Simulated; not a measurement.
# Band gap of YCrB4 (Pbam) from density functionals to GW, part 2 of 3

Wanted: a ladder of band gaps for YCrB4 (Pbam), from density functionals to G0W0.

Density functionals, hybrids and G0W0, plane waves, PAW. Known limits of the many-body steps: finite bands, screening cutoff and k mesh; no spin-orbit coupling in G0W0; no spin polarisation; large ε∞ on the G0W0 mesh.

So far. Step 4 (r2SCAN on the 4×2×6 mesh): Over mesh and listed points the gap is 0.239 eV, from k = (0.250, 0.000, 0.000) to k = (0.000, 0.000, 0.333). The least direct gap found is 0.438 eV, at k = (0.250, 0.000, 0.000). r2SCAN against LDA: 0.239 − 0.170 = +0.069 eV. The runs also differ in plane-wave cutoff (420 eV and 500 eV) and occupations, so how much of this comes from the functional alone is not known.

In doubt: masses and optical values from hybrid runs of this build are listed as unsure (steps 8, 9), which bears on the screening that GW takes from such a start.

### Step 6. PBE0 on the 4×2×4 mesh

PBE0 mixes in a quarter of exact exchange at all distances.

This step: DFT, PBE0, plane waves, PAW.

Input file input.yaml:

```yaml
crystal:
  lattice:
    - [5.972, 0.0, 0.0]
    - [0.0, 11.46, 0.0]
    - [0.0, 0.0, 3.461]
  atoms:
    - { symbol: "Y", position: [0.1241200588, 0.1503666468, 0.0] }
    - { symbol: "Y", position: [0.8758799412, 0.8496333532, 0.0] }
    - { symbol: "Y", position: [0.6241200588, 0.3496333532, 0.0] }
    - { symbol: "Y", position: [0.3758799412, 0.6503666468, 0.0] }
    - { symbol: Cr, position: [0.1201299695, 0.421778839, 0.0] }
    - { symbol: Cr, position: [0.8798700305, 0.578221161, 0.0] }
    - { symbol: Cr, position: [0.6201299695, 0.078221161, 0.0] }
    - { symbol: Cr, position: [0.3798700305, 0.921778839, 0.0] }
    - { symbol: B, position: [0.2788786994, 0.3166664433, 0.5] }
    - { symbol: B, position: [0.7211213006, 0.6833335567, 0.5] }
    - { symbol: B, position: [0.7788786994, 0.1833335567, 0.5] }
    - { symbol: B, position: [0.2211213006, 0.8166664433, 0.5] }
    - { symbol: B, position: [0.4755978637, 0.1912257198, 0.5] }
    - { symbol: B, position: [0.5244021363, 0.8087742802, 0.5] }
    - { symbol: B, position: [0.9755978637, 0.3087742802, 0.5] }
    - { symbol: B, position: [0.0244021363, 0.6912257198, 0.5] }
    - { symbol: B, position: [0.3876900752, 0.0465439877, 0.5] }
    - { symbol: B, position: [0.6123099248, 0.9534560123, 0.5] }
    - { symbol: B, position: [0.8876900752, 0.4534560123, 0.5] }
    - { symbol: B, position: [0.1123099248, 0.5465439877, 0.5] }
    - { symbol: B, position: [0.3611603252, 0.4674623972, 0.5] }
    - { symbol: B, position: [0.6388396748, 0.5325376028, 0.5] }
    - { symbol: B, position: [0.8611603252, 0.0325376028, 0.5] }
    - { symbol: B, position: [0.1388396748, 0.9674623972, 0.5] }
kpoints:
  mp_grid: { grid: [4, 2, 4] }
  band_path:
    path:
      - [0.0, 0.0, 0.0]
      - [0.5, 0.0, 0.0]
      - [0.5, 0.5, 0.0]
      - [0.0, 0.5, 0.0]
      - [0.0, 0.0, 0.5]
      - [0.5, 0.0, 0.5]
      - [0.5, 0.5, 0.5]
      - [0.0, 0.5, 0.5]
      - [0.25, 0.0, 0.0]
      - [0.0, 0.0, 0.3333333333]
    npoints: 1
hamiltonian:
  xc: pbe0
scf:
  occupations: { method: fixed }
  n_extra_bands: 12
output:
  eigenvalues: true
```

Launch:

```
> dft run input.yaml --threads 2 --pin off --max-ram 92160MiB --backend cuda --events-out ev --progress --plain --runs-dir out --devices 1 --max-vram 13GiB
```

Numbers of over 12 decimals in the logs are rounded to 6 here.

Log:

```text
[...]
GPUs: using 1 of 1 available (devices: 1).
[...]
GPU FFT provider: cuFFT
GPU libraries: cuBLAS 13.8.2, cuFFT 12.4.0, cuSOLVER 12.3.4
Crystal: 24 atoms, lattice volume = 236.868 Å³
Basis set: ecut = 420 eV, 4603 PW (Γ)
Bands: 86, of which v1, the nominal top of the filled ones, is band 74 counted from 1 (73 counted from 0)
Symmetry: 8 space group operations
[...]
k-points: 18 of 32
[...]
Fermi energy:    13.026691 eV
[...]
--- Band table (eV; the first three rows and the last of 18) ---
  k-point 0: bands = [... 70 lower, 11.9911, 12.5522, 12.7357, 12.8617, 14.9937, 15.3085, 15.3664, 15.7891, ... 8 higher]
  k-point 1: bands = [... 70 lower, 11.9104, 12.4147, 12.4737, 12.5125, 14.3201, 14.9281, 15.4907, 15.7240, ... 8 higher]
  k-point 2: bands = [... 70 lower, 12.1846, 12.1945, 12.3260, 12.3544, 14.3398, 14.4421, 14.5637, 14.7655, ... 8 higher]
  k-point 17: bands = [... 70 lower, 11.4694, 11.4694, 12.2553, 12.2553, 14.3614, 14.3614, 15.9347, 15.9347, ... 8 higher]
[key lines of the parts left out:]
Free energy (F): -31421.083566 eV
```

Run time: 2.8 min. Hardware: 1 × NVIDIA H100 80GB HBM3 (shared by 6 runs) with 2 threads of AMD EPYC 7R13 (Zen 3), shared host; peak memory 2.1 GiB.

This step gave:

```
gap                     : 1.247 eV
valence top at          : k = (0.250, 0.000, 0.000)
conduction bottom at    : k = (0.000, 0.000, 0.333)
least direct gap        : 1.337 eV
exact-exchange fraction : 0.25
```

Over mesh and listed points the gap is 1.247 eV, from k = (0.250, 0.000, 0.000) to k = (0.000, 0.000, 0.333). The least direct gap found is 1.337 eV, at k = (0.500, 0.000, 0.000). On the 4×2×4 mesh alone the same run gives 1.293 eV, so that mesh misses an edge of PBE0: 1.293 − 1.247 = +0.046 eV. PBE0 against HSE06: 1.247 − 0.601 = +0.646 eV, with the same mesh, files and cutoff, and both edges at the same k points.

### Step 7. G0W0@LDA, 2×2×4 mesh, 988 empty bands, screening to 150 eV

G0W0 replaces the xc potential by a self-energy built once from the orbitals of the start. Levels are corrected in the window of bands that the input names, at points of the mesh.

This step: G0W0 on LDA, plane waves, PAW.

input.yaml, as its differences from that of step 6:

```diff
@@ -31,22 +31,12 @@
 kpoints:
-  mp_grid: { grid: [4, 2, 4] }
-  band_path:
-    path:
-      - [0.0, 0.0, 0.0]
-      - [0.5, 0.0, 0.0]
-      - [0.5, 0.5, 0.0]
-      - [0.0, 0.5, 0.0]
-      - [0.0, 0.0, 0.5]
-      - [0.5, 0.0, 0.5]
-      - [0.5, 0.5, 0.5]
-      - [0.0, 0.5, 0.5]
-      - [0.25, 0.0, 0.0]
-      - [0.0, 0.0, 0.3333333333]
-    npoints: 1
+  mp_grid: { grid: [2, 2, 4] }
 hamiltonian:
-  xc: pbe0
+  xc: lda
 scf:
   occupations: { method: fixed }
-  n_extra_bands: 12
-output:
-  eigenvalues: true
+gw:
+  n_empty_bands: 988
+  ecut_chi: 150.0
+  qp_bands: [v4, c4]
+  qp_kpoints: band_edges
+  screening: { model: contour_deformation }
```

Log:

```text
GPUs: using 1 of 1 available (devices: 1).
[...]
GPU FFT provider: cuFFT
GPU libraries: cuBLAS 13.8.2, cuFFT 12.4.0, cuSOLVER 12.3.4
Crystal: 24 atoms, lattice volume = 236.868 Å³
Basis set: ecut = 420 eV, 4603 PW (Γ)
Bands: 98, of which v1, the nominal top of the filled ones, is band 74 counted from 1 (73 counted from 0)
Symmetry: 8 space group operations
[...]
k-points: 12 of 16
[...]
0    78     14.7348   -12.6033    -4.9063   -18.0445  0.7159    15.2769    15.2697  root
[...]
11    75     13.7400   -21.0115    -4.1913   -26.1439  0.6231    14.6845    14.6810  root
    11    76     13.7400   -21.0115    -4.1913   -26.1439  0.6231    14.6845    14.6810  root
    11    77     14.6287   -17.8450    -5.8135   -24.4767  0.6292    15.4283    15.4468  root
    11    78     14.6287   -17.8450    -5.8135   -24.4767  0.6292    15.4283    15.4468  root
[key lines of the parts left out:]
SCF converged after 8 iterations
Free energy (F): -30687.602030 eV
Fermi energy:    13.374563 eV
```

Elapsed: 2.2 min, on 1 × NVIDIA H100 80GB HBM3 (shared by 6 runs) with 2 threads; peak memory 4.3 GiB.

Numbers from this step:

- bands summed: 1062
- RPA ε∞ on this mesh (eigenvalues): 40.39, 41.49, 46.89
- plane waves in the screening matrix: 987
- G0W0 gap over the corrected points: 0.3382 eV
- k of the valence top: -0.5, -0.5, 0
- k of the conduction bottom: 0, 0, 0.25
- starting gap on the mesh: 0.2907 eV
- Z at the valence top: 0.6641
- Z at the conduction bottom: 0.6772
- least direct G0W0 gap over the corrected points: 0.4469 eV

Over all 12 irreducible mesh points the G0W0 gap is 0.338 eV, from k = (-0.500, -0.500, 0.000) to k = (0.000, 0.000, 0.250). The LDA gap of this run on the mesh is 0.291 eV. The two states that bound the G0W0 gap lie that far apart at the start, so the correction of the gap is 0.338 − 0.291 = +0.047 eV.

### Step 8. G0W0@HSE06, 2×2×4 mesh, 459 empty bands, screening to 90 eV

This step: G0W0 on HSE06, plane waves, PAW.

input.yaml, as its differences from that of step 7:

```diff
@@ -33,3 +33,3 @@
 hamiltonian:
-  xc: lda
+  xc: hse06
 scf:
@@ -37,4 +37,4 @@
 gw:
-  n_empty_bands: 988
-  ecut_chi: 150.0
+  n_empty_bands: 459
+  ecut_chi: 90
   qp_bands: [v4, c4]
```

Log:

```text
GPUs: using 1 of 1 available (devices: 1).
[...]
GPU FFT provider: cuFFT
GPU libraries: cuBLAS 13.8.2, cuFFT 12.4.0, cuSOLVER 12.3.4
Crystal: 24 atoms, lattice volume = 236.868 Å³
Basis set: ecut = 420 eV, 4603 PW (Γ)
Bands: 98, of which v1, the nominal top of the filled ones, is band 74 counted from 1 (73 counted from 0)
Symmetry: 8 space group operations
[...]
k-points: 12 of 16
[...]
0    77     15.0171   -16.9684    -4.2254   -21.6608  0.7087    15.4907    15.4841  root
     0    78     15.4574   -11.8965    -4.4292   -16.5460  0.7576    15.6789    15.6776  root
[...]
11    75     13.9943   -21.0438    -3.2634   -25.1127  0.6873    14.8207    14.7998  root
    11    76     13.9943   -21.0438    -3.2634   -25.1127  0.6873    14.8207    14.7998  root
    11    77     15.5310   -17.1951    -5.4024   -22.9629  0.6816    15.9017    15.8963  root
    11    78     15.5310   -17.1951    -5.4024   -22.9629  0.6816    15.9017    15.8963  root
[key lines of the parts left out:]
Free energy (F): -31420.383902 eV
Fermi energy:    13.327778 eV
```

Run time: 2.3 min. Hardware: 1 × NVIDIA H100 80GB HBM3 (shared by 6 runs) with 2 threads; peak memory 3.2 GiB; 3 min of CPU time.

This step gave:

| Quantity | Value |
| --- | --- |
| bands summed | 533 |
| RPA ε∞ on this mesh (eigenvalues) | 19.67, 20.23, 26.17 |
| plane waves in the screening matrix | 457 |
| G0W0 gap over the corrected points | 0.4193 eV |
| k of the valence top | -0.5, -0.5, 0 |
| k of the conduction bottom | 0, 0, 0.25 |
| starting gap on the mesh | 0.6352 eV |
| Z at the valence top | 0.7099 |
| Z at the conduction bottom | 0.7280 |
| least direct G0W0 gap over the corrected points | 0.5014 eV |

Over all 12 irreducible mesh points the G0W0 gap is 0.419 eV, from k = (-0.500, -0.500, 0.000) to k = (0.000, 0.000, 0.250). The HSE06 gap of this run on the mesh is 0.635 eV. Other states bound it: the two that bound the G0W0 gap lie 0.783 eV apart in HSE06, so state for state the correction is 0.419 − 0.783 = −0.364 eV, while gap against gap it is 0.419 − 0.635 = −0.216 eV. G0W0@HSE06 against G0W0@LDA with 533 bands (a further run, in the table below): 0.419 − 0.321 = +0.098 eV, with the same mesh, files and cutoffs, and both edges at the same k points. The program's warnings for this run: coarse exchange mesh.

### Step 9. G0W0@PBE0, 2×2×4 mesh, 459 empty bands, screening to 90 eV

This step: G0W0 on PBE0, plane waves, PAW.

input.yaml, as its differences from that of step 8:

```diff
@@ -33,3 +33,3 @@
 hamiltonian:
-  xc: hse06
+  xc: pbe0
 scf:
```

Log:

```text
GPUs: using 1 of 1 available (devices: 1).
[...]
GPU FFT provider: cuFFT
GPU libraries: cuBLAS 13.8.2, cuFFT 12.4.0, cuSOLVER 12.3.4
Crystal: 24 atoms, lattice volume = 236.868 Å³
Basis set: ecut = 420 eV, 4603 PW (Γ)
Bands: 98, of which v1, the nominal top of the filled ones, is band 74 counted from 1 (73 counted from 0)
Symmetry: 8 space group operations
[...]
k-points: 12 of 16
[...]
0    77     15.3593   -16.8302    -4.1182   -21.1787  0.7371    15.5910    15.5897  root
     0    78     15.7933   -11.8336    -4.3369   -16.1454  0.7788    15.7682    15.7682  root
[...]
11    75     14.3493   -20.9936    -3.1429   -24.6862  0.7184    14.9037    14.8989  root
    11    76     14.3493   -20.9936    -3.1429   -24.6862  0.7184    14.9037    14.8989  root
    11    77     15.9167   -17.1726    -5.2523   -22.5552  0.7156    16.0475    16.0470  root
    11    78     15.9167   -17.1726    -5.2523   -22.5552  0.7156    16.0475    16.0470  root
[key lines of the parts left out:]
Free energy (F): -31421.081554 eV
Fermi energy:    13.018271 eV
```

Run time: 2.1 min. Hardware: 1 × NVIDIA H100 80GB HBM3 (shared by 6 runs) with 2 threads; peak memory 3.1 GiB.

This step gave:

```yaml
bands_summed: 533
rpa_eps_infinity_on_this_mesh_eigenvalues: 15.32, 15.40, 18.26
plane_waves_in_the_screening_matrix: 457
g0w0_gap_over_the_corrected_points: 0.5279 eV
k_of_the_valence_top: -0.5, -0.5, 0
k_of_the_conduction_bottom: -0.5, 0, 0
starting_gap_on_the_mesh: 1.292 eV
z_at_the_valence_top: 0.7368
z_at_the_conduction_bottom: 0.7738
least_direct_g0w0_gap_over_the_corrected_points: 0.6009 eV
```

Over all 12 irreducible mesh points the G0W0 gap is 0.528 eV, from k = (-0.500, -0.500, 0.000) to k = (-0.500, 0.000, 0.000). The PBE0 gap of this run on the mesh is 1.292 eV. Other states bound it: the two that bound the G0W0 gap lie 1.458 eV apart in PBE0, so state for state the correction is 0.528 − 1.458 = −0.930 eV, while gap against gap it is 0.528 − 1.292 = −0.764 eV. G0W0@PBE0 against G0W0@HSE06 with 533 bands: 0.528 − 0.419 = +0.109 eV. Mesh, set of files and cutoffs are the same, but the conduction bottom lies at another k point, so this need not be the shift of one pair of states. The program's warnings for this run: coarse exchange mesh.

(Part 2 of 3 ends here.)

[Paths, hosts, dates, memory and timing lines, banners, echoed tables and standing remarks are left out of the program output.]

[Logs are printed without paths, hosts, clocks, repeated set-up lines and the standing remarks that a program may print on its own settings, such as how far it seeks lower states.]

[Runs of the session that timed out or met a known fault of the program may be left out.]

[Cells called generated may have been cut or substituted from an entry of the Crystallography Open Database or the Materials Project.]

[Hosts, paths, dates, database ids (printed as entryN), source tags and the programs' standing remarks are cut or masked in the printed files.]

[Where an RPA ε∞ is given, it is that of the G0W0 mesh and is not shown converged in it. Names of k-points follow the symmetry that the program found, which can be lower than the space group named. Band edges on a path are those of the sampled points; other points can move an edge, and change direct to indirect where valleys lie close.]

[Hybrid gaps are those of their k-mesh and are not shown converged in it.]
